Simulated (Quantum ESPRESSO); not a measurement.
## SrFeO3: which magnetic order is lowest

Wanted: the moments of SrFeO3 and the energy of each order that was tried.

Calculated with Quantum ESPRESSO 7.5; PBE with U = 4.5 eV on Fe d (ortho-atomic projectors); plane waves with GBRV 1.5 PBE potentials, no spin-orbit coupling.

**What experiment says.**

For SrFeO3, cubic perovskite (floating-zone crystal annealed at 5 kbar oxygen, 2 K), “Neutron diffraction study of spin and charge ordering in SrFeO(3-delta)” (2012, arxiv:1207.0921) gives, by single-crystal neutron diffraction: moment (ordered Fe4+ moment in helical phase I) 2.96 ± 0.012 μB.

## Step 1: Set-up

The structure is cubic, space group Pm-3m (No. 221). Conventional cell: a = 3.829 Å, b = 3.829 Å, c = 3.829 Å, α = 90.00°, β = 90.00°, γ = 90.00°. Sr has 12 O at 2.71 Å nearest. Nearest to Fe lie 6 O at 1.91 Å. Nearest to O lie 2 Fe at 1.91 Å and 4 Sr at 2.71 Å. Farther neighbours and most contacts between anions are not listed.

The cell comes from Materials Project 2023-11-01, a database of computed structures, and need not be the stable phase.

## Step 2: Run 1 (ferro +)

The signs are those of the starting moments on the seeded atoms, the atoms that are given a moment.

pw.in

```
&CONTROL
  calculation = 'scf'
  prefix = 'pwscf'
  outdir = './tmp'
  pseudo_dir = './pseudo'
  disk_io = 'nowf'
  tprnfor = .true.
  tstress = .true.
/
&SYSTEM
  ibrav = 0
  celldm(1) = 8
  nat = 5
  ntyp = 3
  ecutwfc = 40
  ecutrho = 280
  nbnd = 33
  occupations = 'smearing'
  smearing = 'fd'
  degauss = 0.00146997
  nspin = 2
  starting_magnetization(1) = 0
  starting_magnetization(2) = 0.25
  starting_magnetization(3) = 0
/
&ELECTRONS
  conv_thr = 1d-08
  electron_maxstep = 150
  mixing_beta = 0.3
/
ATOMIC_SPECIES
Sr     87.6200 sr_pbe_v1.uspp.F.UPF
Fe     55.8450 fe_pbe_v1.5.uspp.F.UPF
O      15.9990 o_pbe_v1.2.uspp.F.UPF
CELL_PARAMETERS alat
   0.9044261814408    0.0000000000000    0.0000000000000
   0.0000000000000    0.9044261814408    0.0000000000000
   0.0000000000000    0.0000000000000    0.9044261814408
ATOMIC_POSITIONS crystal
Sr      0.0000000000    0.0000000000    0.0000000000
Fe      0.5000000000    0.5000000000    0.5000000000
O       0.0000000000    0.5000000000    0.5000000000
O       0.5000000000    0.0000000000    0.5000000000
O       0.5000000000    0.5000000000    0.0000000000
K_POINTS automatic
8 8 8 0 0 0
HUBBARD {ortho-atomic}
U Fe-3d 4.5000
```

On the command line:

```sh
$ OMP_NUM_THREADS=1 mpirun -n 4 pw.x -nk 4 -in pw.in > pw.out
```

The log of the run:

```text
Program PWSCF v.7.5 starts

     Message from routine setup:
     using ibrav=0 with symmetry is DISCOURAGED, use correct ibrav instead

     K-points division:     npool     =       4
     Subspace diagonalization in iterative solution of the eigenvalue problem:

     G-vector sticks info
     --------------------
     sticks:   dense  smooth     PW     G-vecs:    dense   smooth      PW
     Sum        1177     673    213                30047    13037    2301

     Using Slab Decomposition

     bravais-lattice index     =            0
     lattice parameter (alat)  =       8.0000  a.u.
     unit-cell volume          =     378.7820 (a.u.)^3
     number of atoms/cell      =            5
     number of atomic types    =            3
     number of electrons       =        44.00
     number of Kohn-Sham states=           33
     kinetic-energy cutoff     =      40.0000  Ry
     charge density cutoff     =     280.0000  Ry
     scf convergence threshold =      1.0E-08
     mixing beta               =       0.3000
     number of iterations used =            8  plain     mixing
     Exchange-correlation= SLA  PW   PBE  PBE
                           (   1   4   3   4   0   0   0)
     Hubbard projectors: ortho-atomic
     Hubbard parameters of DFT+U (Dudarev formulation) in eV:
     U(Fe-3d) =  4.5000

     Internal variables: lda_plus_u =T, lda_plus_u_kind = 0

     Internal variables: orbital_resolved =F, hub_pot_fix =F, apply_U = F

     celldm(1)=   8.000000  celldm(2)=   0.000000  celldm(3)=   0.000000
     celldm(4)=   0.000000  celldm(5)=   0.000000  celldm(6)=   0.000000

     crystal axes: (cart. coord. in units of alat)
               a(1) = (   0.904426   0.000000   0.000000 )
               a(2) = (   0.000000   0.904426   0.000000 )
               a(3) = (   0.000000   0.000000   0.904426 )

     reciprocal axes: (cart. coord. in units 2 pi/alat)
               b(1) = (  1.105673  0.000000  0.000000 )
               b(2) = (  0.000000  1.105673  0.000000 )
               b(3) = (  0.000000  0.000000  1.105673 )

     PseudoPot. # 1 for Sr read from file:
     sr_pbe_v1.uspp.F.UPF
     Pseudo is Ultrasoft + core correction, Zval = 10.0
     Generated by new atomic code, or converted to UPF format
     Using radial grid of  883 points,  6 beta functions with:
                l(1) =   0
                l(2) =   0
                l(3) =   1
                l(4) =   1
                l(5) =   2
                l(6) =   2
     Q(r) pseudized with  6 coefficients,  rinner =    1.400   1.400   1.400
                                                       1.400   1.400

     PseudoPot. # 2 for Fe read from file:
     fe_pbe_v1.5.uspp.F.UPF
     Pseudo is Ultrasoft + core correction, Zval = 16.0
     Generated by new atomic code, or converted to UPF format
     Using radial grid of  861 points,  6 beta functions with:
                l(1) =   0
                l(2) =   0
                l(3) =   1
                l(4) =   1
                l(5) =   2
                l(6) =   2
     Q(r) pseudized with  8 coefficients,  rinner =    1.000   1.000   1.000
                                                       1.000   1.000

     PseudoPot. # 3 for O  read from file:
     o_pbe_v1.2.uspp.F.UPF
     Pseudo is Ultrasoft + core correction, Zval =  6.0
     Generated by new atomic code, or converted to UPF format
     Using radial grid of  737 points,  5 beta functions with:
                l(1) =   0
                l(2) =   0
                l(3) =   1
                l(4) =   1
                l(5) =   2
     Q(r) pseudized with  8 coefficients,  rinner =    0.900   0.900   0.900
                                                       0.900   0.900

     atomic species   valence    mass     pseudopotential
     Sr               10.00    87.62000     Sr( 1.00)
     Fe               16.00    55.84500     Fe( 1.00)
     O                 6.00    15.99900     O ( 1.00)

     Starting magnetic structure
     atomic species   magnetization
     Sr              0.000
     Fe              0.250
     O               0.000

     48 Sym. Ops., with inversion, found

   Cartesian axes

     site n.     atom                  positions (alat units)
         1        Sr     tau(   1) = (   0.0000000   0.0000000   0.0000000  )
         2        Fe     tau(   2) = (   0.4522131   0.4522131   0.4522131  )
         3        O      tau(   3) = (   0.0000000   0.4522131   0.4522131  )
         4        O      tau(   4) = (   0.4522131   0.0000000   0.4522131  )
         5        O      tau(   5) = (   0.4522131   0.4522131   0.0000000  )

     number of k points=    35  Fermi-Dirac smearing, width (Ry)=  0.0015
                       cart. coord. in units 2pi/alat
        k(    1) = (   0.0000000   0.0000000   0.0000000), wk =   0.0019531
        k(    2) = (   0.0000000   0.0000000   0.1382092), wk =   0.0117188
        k(    3) = (   0.0000000   0.0000000   0.2764184), wk =   0.0117188
        k(    4) = (   0.0000000   0.0000000   0.4146275), wk =   0.0117188
        k(    5) = (   0.0000000   0.0000000  -0.5528367), wk =   0.0058594
        [... 30 further k-points ...]

     Dense  grid:    30047 G-vectors     FFT dimensions: (  40,  40,  40)

     Smooth grid:    13037 G-vectors     FFT dimensions: (  30,  30,  30)

     Check: negative core charge=   -0.000023
     Generating pointlists ...
     new r_m :   0.2638 (alat units)  2.1104 (a.u.) for type    1
     new r_m :   0.1865 (alat units)  1.4923 (a.u.) for type    2
     new r_m :   0.1865 (alat units)  1.4923 (a.u.) for type    3

     Initial potential from superposition of free atoms

     starting charge      42.9663, renormalised to      44.0000

     negative rho (up, down):  3.307E-02 3.309E-02

     STARTING HUBBARD OCCUPATIONS:

     =================== HUBBARD OCCUPATIONS ===================
     ------------------------ ATOM    2 ------------------------
     Tr[ns(  2)] (up, down, total) =   5.00000  0.00000  5.00000
     Atomic magnetic moment for atom   2 =   5.00000
     [... lines left out ...]
     Number of occupied Hubbard levels =    5.0000

     Atomic wfc used for Hubbard projectors are orthogonalized

     Starting wfcs are   38 randomized atomic wfcs

     Self-consistent Calculation

     iteration #  1     ecut=    40.00 Ry     beta= 0.30
     Davidson diagonalization with overlap
     ethr =  1.00E-02,  avg # of iterations =  3.6

     =================== HUBBARD OCCUPATIONS ===================
     ------------------------ ATOM    2 ------------------------
     Tr[ns(  2)] (up, down, total) =   4.52771  0.43337  4.96108
     Atomic magnetic moment for atom   2 =   4.09434
     [... lines left out ...]
     Number of occupied Hubbard levels =    4.9611

     negative rho (up, down):  3.285E-02 3.286E-02

     total energy              =    -417.17150753 Ry
     estimated scf accuracy    <       1.35227695 Ry

     total magnetization       =     4.00 Bohr mag/cell
     absolute magnetization    =     4.38 Bohr mag/cell

     iteration #  2     ecut=    40.00 Ry     beta= 0.30
     Davidson diagonalization with overlap
     ethr =  3.07E-03,  avg # of iterations =  1.9

     negative rho (up, down):  3.288E-02 3.287E-02

     total energy              =    -417.35668155 Ry
     estimated scf accuracy    <       0.81879188 Ry

     total magnetization       =     4.01 Bohr mag/cell
     absolute magnetization    =     4.04 Bohr mag/cell

     iteration #  3     ecut=    40.00 Ry     beta= 0.30
     Davidson diagonalization with overlap
     ethr =  1.86E-03,  avg # of iterations =  1.1

     negative rho (up, down):  3.306E-02 3.303E-02

     total energy              =    -417.47569738 Ry
     estimated scf accuracy    <       0.09208317 Ry

     total magnetization       =     4.00 Bohr mag/cell
     absolute magnetization    =     4.27 Bohr mag/cell

     [... further iterations left out ...]

     iteration #  8     ecut=    40.00 Ry     beta= 0.30
     Davidson diagonalization with overlap
     ethr =  1.02E-07,  avg # of iterations =  1.5

     negative rho (up, down):  3.379E-02 3.376E-02

     total energy              =    -417.49237008 Ry
     estimated scf accuracy    <       0.00000260 Ry

     total magnetization       =     4.00 Bohr mag/cell
     absolute magnetization    =     4.27 Bohr mag/cell

     iteration #  9     ecut=    40.00 Ry     beta= 0.30
     Davidson diagonalization with overlap
     ethr =  5.90E-09,  avg # of iterations =  2.0

     negative rho (up, down):  3.379E-02 3.375E-02

     total energy              =    -417.49237113 Ry
     estimated scf accuracy    <       0.00000045 Ry

     total magnetization       =     4.00 Bohr mag/cell
     absolute magnetization    =     4.27 Bohr mag/cell

     iteration # 10     ecut=    40.00 Ry     beta= 0.30
     Davidson diagonalization with overlap
     ethr =  1.02E-09,  avg # of iterations =  2.2

     negative rho (up, down):  3.379E-02 3.376E-02

     total energy              =    -417.49237118 Ry
     estimated scf accuracy    <       0.00000043 Ry

     total magnetization       =     4.00 Bohr mag/cell
     absolute magnetization    =     4.27 Bohr mag/cell

     iteration # 11     ecut=    40.00 Ry     beta= 0.30
     Davidson diagonalization with overlap
     ethr =  9.75E-10,  avg # of iterations =  1.5

     negative rho (up, down):  3.379E-02 3.376E-02

     Magnetic moment per site  (integrated on atomic sphere of radius R)
     atom   1 (R=0.264)  charge=  7.5415  magn=  0.0071
     atom   2 (R=0.187)  charge= 12.7878  magn=  3.4919
     atom   3 (R=0.187)  charge=  5.2904  magn=  0.0460
     atom   4 (R=0.187)  charge=  5.2904  magn=  0.0460
     atom   5 (R=0.187)  charge=  5.2904  magn=  0.0460

     End of self-consistent calculation

     =================== HUBBARD OCCUPATIONS ===================
     ------------------------ ATOM    2 ------------------------
     Tr[ns(  2)] (up, down, total) =   4.74798  0.96979  5.71778
     Atomic magnetic moment for atom   2 =   3.77819
     [... lines left out ...]
     Number of occupied Hubbard levels =    5.7178

     [... lines left out ...]
     the Fermi energy is    10.8084 ev

!    total energy              =    -417.49237135 Ry
     estimated scf accuracy    <          3.5E-09 Ry
     smearing contrib. (-TS)   =      -0.00002257 Ry
     internal energy E=F+TS    =    -417.49234878 Ry

     The total energy is F=E-TS. E is the sum of the following terms:
     one-electron contribution =    -201.92859095 Ry
     hartree contribution      =     125.31139203 Ry
     xc contribution           =     -69.60719877 Ry
     ewald contribution        =    -271.43107296 Ry
     Hubbard energy            =       0.16312187 Ry

     total magnetization       =     4.00 Bohr mag/cell
     absolute magnetization    =     4.27 Bohr mag/cell

     convergence has been achieved in  11 iterations

     negative rho (up, down):  3.379E-02 3.376E-02

     Forces acting on atoms (cartesian axes, Ry/au):

     atom    1 type  1   force =     0.00000000    0.00000000    0.00000000
     atom    2 type  2   force =     0.00000000    0.00000000    0.00000000
     atom    3 type  3   force =     0.00000000    0.00000000    0.00000000
     atom    4 type  3   force =     0.00000000    0.00000000    0.00000000
     atom    5 type  3   force =     0.00000000    0.00000000    0.00000000

     Total force =     0.000000     Total SCF correction =     0.000000

     Computing stress (Cartesian axis) and pressure

     negative rho (up, down):  3.379E-02 3.376E-02
          total   stress  (Ry/bohr**3)                   (kbar)     P=       91.98
   0.00062525   0.00000000   0.00000000           91.98        0.00        0.00
   0.00000000   0.00062525   0.00000000            0.00       91.98        0.00
   0.00000000   0.00000000   0.00062525            0.00        0.00       91.98

=------------------------------------------------------------------------------=
   JOB DONE.
=------------------------------------------------------------------------------=
```

The job ended after 26 s (4 MPI ranks of Arm Neoverse V1, shared host; peak memory 0.41 GiB).

Spin moment in the atom's sphere by atom:

```csv
atom,spin moment in the atom's sphere (μB)
Sr1,0.01
Fe2,3.49
O3,0.05
O4,0.05
O5,0.05
```

Read from the output:

```yaml
smearing_term_ts: 3.07e-4 eV
pressure: 9.198 GPa
magnetization: 4 μB
absolute_magnetization: 4.271 μB
final_state: ferromagnetic
```

Spin density in the ac plane at fractional y = 0.500, with atoms of Fe and O within 0.2 Å of it.

Values in e/Å³, 14 rows by 14 columns, each cell a mean:
```
 0.0  0.0  0.0  0.0  0.0  0.0  0.0 -0.2  0.0  0.0  0.0  0.0  0.0  0.0
 0.0  0.0  0.0  0.0  0.0  0.0 -0.1 -0.1 -0.1  0.0  0.0  0.0  0.0  0.0
 0.0  0.0  0.0  0.0  0.0  0.0  0.0  0.0  0.0  0.0  0.0  0.0  0.0  0.0
 0.0  0.0  0.0  0.0  0.0  0.1  0.1  0.2  0.1  0.1  0.0  0.0  0.0  0.0
 0.1  0.0  0.0  0.0  0.1  0.4  0.8  1.0  0.7  0.3  0.1  0.0  0.0  0.0
 0.2  0.0  0.0  0.0  0.2  1.2  3.7  4.8  3.0  0.7  0.1  0.0 -0.1  0.0
 0.1 -0.2 -0.1  0.0  0.3  1.8  6.1  8.3  4.8  1.0  0.2  0.0 -0.1 -0.2
 0.2  0.0 -0.1  0.0  0.2  1.5  4.5  6.1  3.7  0.8  0.1  0.0 -0.1  0.0
 0.1  0.0  0.0  0.0  0.1  0.6  1.5  1.8  1.2  0.4  0.1  0.0  0.0  0.0
 0.0  0.0  0.0  0.0  0.0  0.1  0.2  0.3  0.2  0.1  0.0  0.0  0.0  0.0
 0.0  0.0  0.0  0.0  0.0  0.0  0.0  0.0  0.0  0.0  0.0  0.0  0.0  0.0
 0.0  0.0  0.0  0.0  0.0  0.0 -0.1 -0.1  0.0  0.0  0.0  0.0  0.0  0.0
 0.0  0.0  0.0  0.0  0.0  0.0  0.0 -0.2  0.0  0.0  0.0  0.0  0.0  0.0
 0.0  0.0  0.0  0.0  0.0  0.1  0.2  0.1  0.2  0.1  0.0  0.0  0.0  0.0
```
Columns run along a (3.8 Å), rows up along c (3.8 Å). Atoms in or near the plane, at fractional coordinates: Fe at (0.50, 0.50), O at (0.00, 0.50), O at (0.50, 0.00).

Valence density in the ac plane at fractional y = 0.500, with atoms of Fe and O within 0.2 Å of it. It is the smooth field of the valence electrons, not physical close to the nuclei.

Values in e/Å³, 14 rows by 14 columns, each cell a mean:
```
 0  0  0  0  1  2  5  6  4  2  1  0  0  0
 0  0  0  0  0  1  2  3  2  1  0  0  0  0
 0  0  0  0  0  1  1  1  1  0  0  0  0  0
 1  0  0  0  0  0  1  1  1  0  0  0  0  1
 2  1  1  0  0  1  3  5  3  1  0  0  1  2
 6  4  2  1  1  5 14 19 12  3  1  1  2  4
 7  5  2  1  1  8 21 20 19  5  1  1  3  6
 6  4  2  1  1  6 17 21 14  3  1  1  2  5
 3  2  1  0  1  2  6  8  5  1  0  1  1  2
 1  1  0  0  0  1  1  1  1  0  0  0  0  1
 0  0  0  0  0  0  1  1  1  0  0  0  0  0
 0  0  0  0  0  1  2  2  2  1  0  0  0  0
 0  0  0  0  1  2  4  5  4  1  0  0  0  0
 0  0  0  0  1  3  6  7  6  2  1  0  0  0
```
Columns run along a (3.8 Å), rows up along c (3.8 Å). Atoms in or near the plane, at fractional coordinates: Fe at (0.50, 0.50), O at (0.00, 0.50), O at (0.50, 0.00).

[end of part 1 of 3]

[Logs and program files are shortened in this print: banners, set-up blocks, solver, clock and traceback lines can be left out without a mark of their own.]

[Logs are printed without paths, hosts, clocks, repeated set-up lines and the standing remarks that a program may print on its own settings, such as how far it seeks lower states.]

[Hosts, paths, dates, database ids (printed as entryN), source tags and the programs' standing remarks are cut or masked in the printed files.]

[Where a cell is said to come from a database of computed structures, the database is the Materials Project.]
